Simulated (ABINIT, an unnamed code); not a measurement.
An input for ABINIT 10.8.3.22 (patched build) (H4C (I-43m)):

```
acell 3*1.0 Angstrom
rprim 
  -2.478924680900 2.478924680900 2.478924680900
  2.478924680900 -2.478924680900 2.478924680900
  2.478924680900 2.478924680900 -2.478924680900
ntypat 2
znucl 1 6
natom 5
typat 1 1 1 1 2
xred 
  0.000000000000 0.000000000000 0.746312870000
  0.746312870000 0.000000000000 0.000000000000
  0.000000000000 0.746312870000 0.000000000000
  0.253687130000 0.253687130000 0.253687130000
  0.000000000000 0.000000000000 0.000000000000
pp_dirpath "pseudos"
pseudos "H.upf, C.upf"
ecut 37
ngkpt 4 4 4
nshiftk 1
shiftk 0 0 0
kptopt 1
chksymbreak 0
iscf -2
irdden 1
istwfk *1
nband 113
nbdbuf 10
tolwfr 1e-09
nstep 60
prtvol 0
indata_prefix "in"
outdata_prefix "out"
tmpdata_prefix "tmp"
```

```sh
abinit run.abi > log
```

Estimate wall time and host memory on 1 MPI rank of Arm Neoverse V2, shared host.

It took 89 s; on shared hardware allow 44 s to 3 min. Peak host memory was 0.13 GiB.

[Paths, hosts, dates, memory and timing lines, banners, echoed tables and standing remarks are left out of the program output.]

[Logs are printed without paths, hosts, clocks, repeated set-up lines and the standing remarks that a program may print on its own settings, such as how far it seeks lower states.]

[Runs of the session that timed out or met a known fault of the program may be left out.]

[Hosts, paths, dates, database ids (printed as entryN), source tags and the programs' standing remarks are cut or masked in the printed files.]

[G0W0 gaps are taken among the corrected bands and points alone; a level outside them can change the order at an edge.]

[Where the unnamed code stands beside ABINIT at settings called matched, ABINIT's density can come from a denser mesh and the files from another edition; pairs whose starting gaps differed by over 0.03 eV were left out, so agreement reads better than it is.]
